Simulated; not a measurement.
The system is NaCrO2, space group R-3m.

```
Na Cr O
1.0
     1.48625    0.85809    5.32180
    -2.97250    1.71617   10.64360
    -1.48625   -0.85809   10.64360
Na Cr O
2 2 4
Cartesian
  0.0000 0.0000 7.9827
  -1.4863 0.8581 13.3045
  0.0000 0.0000 0.0000
  -1.4863 0.8581 5.3218
  0.0000 0.0000 4.2659
  -1.4863 0.8581 9.5877
  0.0000 0.0000 11.6995
  -1.4863 0.8581 17.0213
```

Method: PBE with U = 3.5 eV on Cr d; plane-wave spin-polarised DFT, collinear, PAW, self-consistent single point; PAW set soft_1. Settings: cutoff 420 eV, 10×5×10 k-mesh, Fermi-Dirac occupations, smearing width 0.05 eV, search for lower states off, initial order antiferro q=(0,1/2,1/2) +-, supercell matrix ([1, 0, 0], [0, 2, 0], [0, 1, 1]), start orbitals matrices of the lowest run so far, PAW set soft 1, starting moments 0 0 3 -3 0 0 0 0 μB. Functional: PBE with U = 3.5 eV on Cr d. The cell is a database entry; whether it is the phase that this substance takes at low temperature was not checked, so the results belong to this structure alone. The program's own search for lower states was off in the run that this rests on.

Question: Give the site moment at this level of theory.

Opposed moments of equal size cancel, so the cell has no net moment. Symmetry leaves 3 kinds of site among the 8 atoms, and equivalent atoms carry values of equal size. Of the site moment by atom, the largest in size is 2.46 μB, on Cr3.

Site moment by atom:

```
atom  site moment (μB)
 Na1              0.00
 Na2              0.00
 Cr3              2.46
 Cr4             -2.46
  O5              0.00
  O6              0.00
  O7              0.00
  O8              0.00
```

Measured cost: 11 s on 4 threads of Intel Xeon 6975P-C (Granite Rapids), shared host (SCF, PBE+U, spin-polarised, NaCrO2, 8 atoms, k-mesh 10×5×10, cutoff 420 eV).

[Logs and program files are shortened in this print: banners, set-up blocks, solver, clock and traceback lines can be left out without a mark of their own.]

[Logs are printed without paths, hosts, clocks, repeated set-up lines and the standing remarks that a program may print on its own settings, such as how far it seeks lower states.]

[Hosts, paths, dates, database ids (printed as entryN), source tags and the programs' standing remarks are cut or masked in the printed files.]

[Where a cell is said to come from a database of computed structures, the database is the Materials Project.]
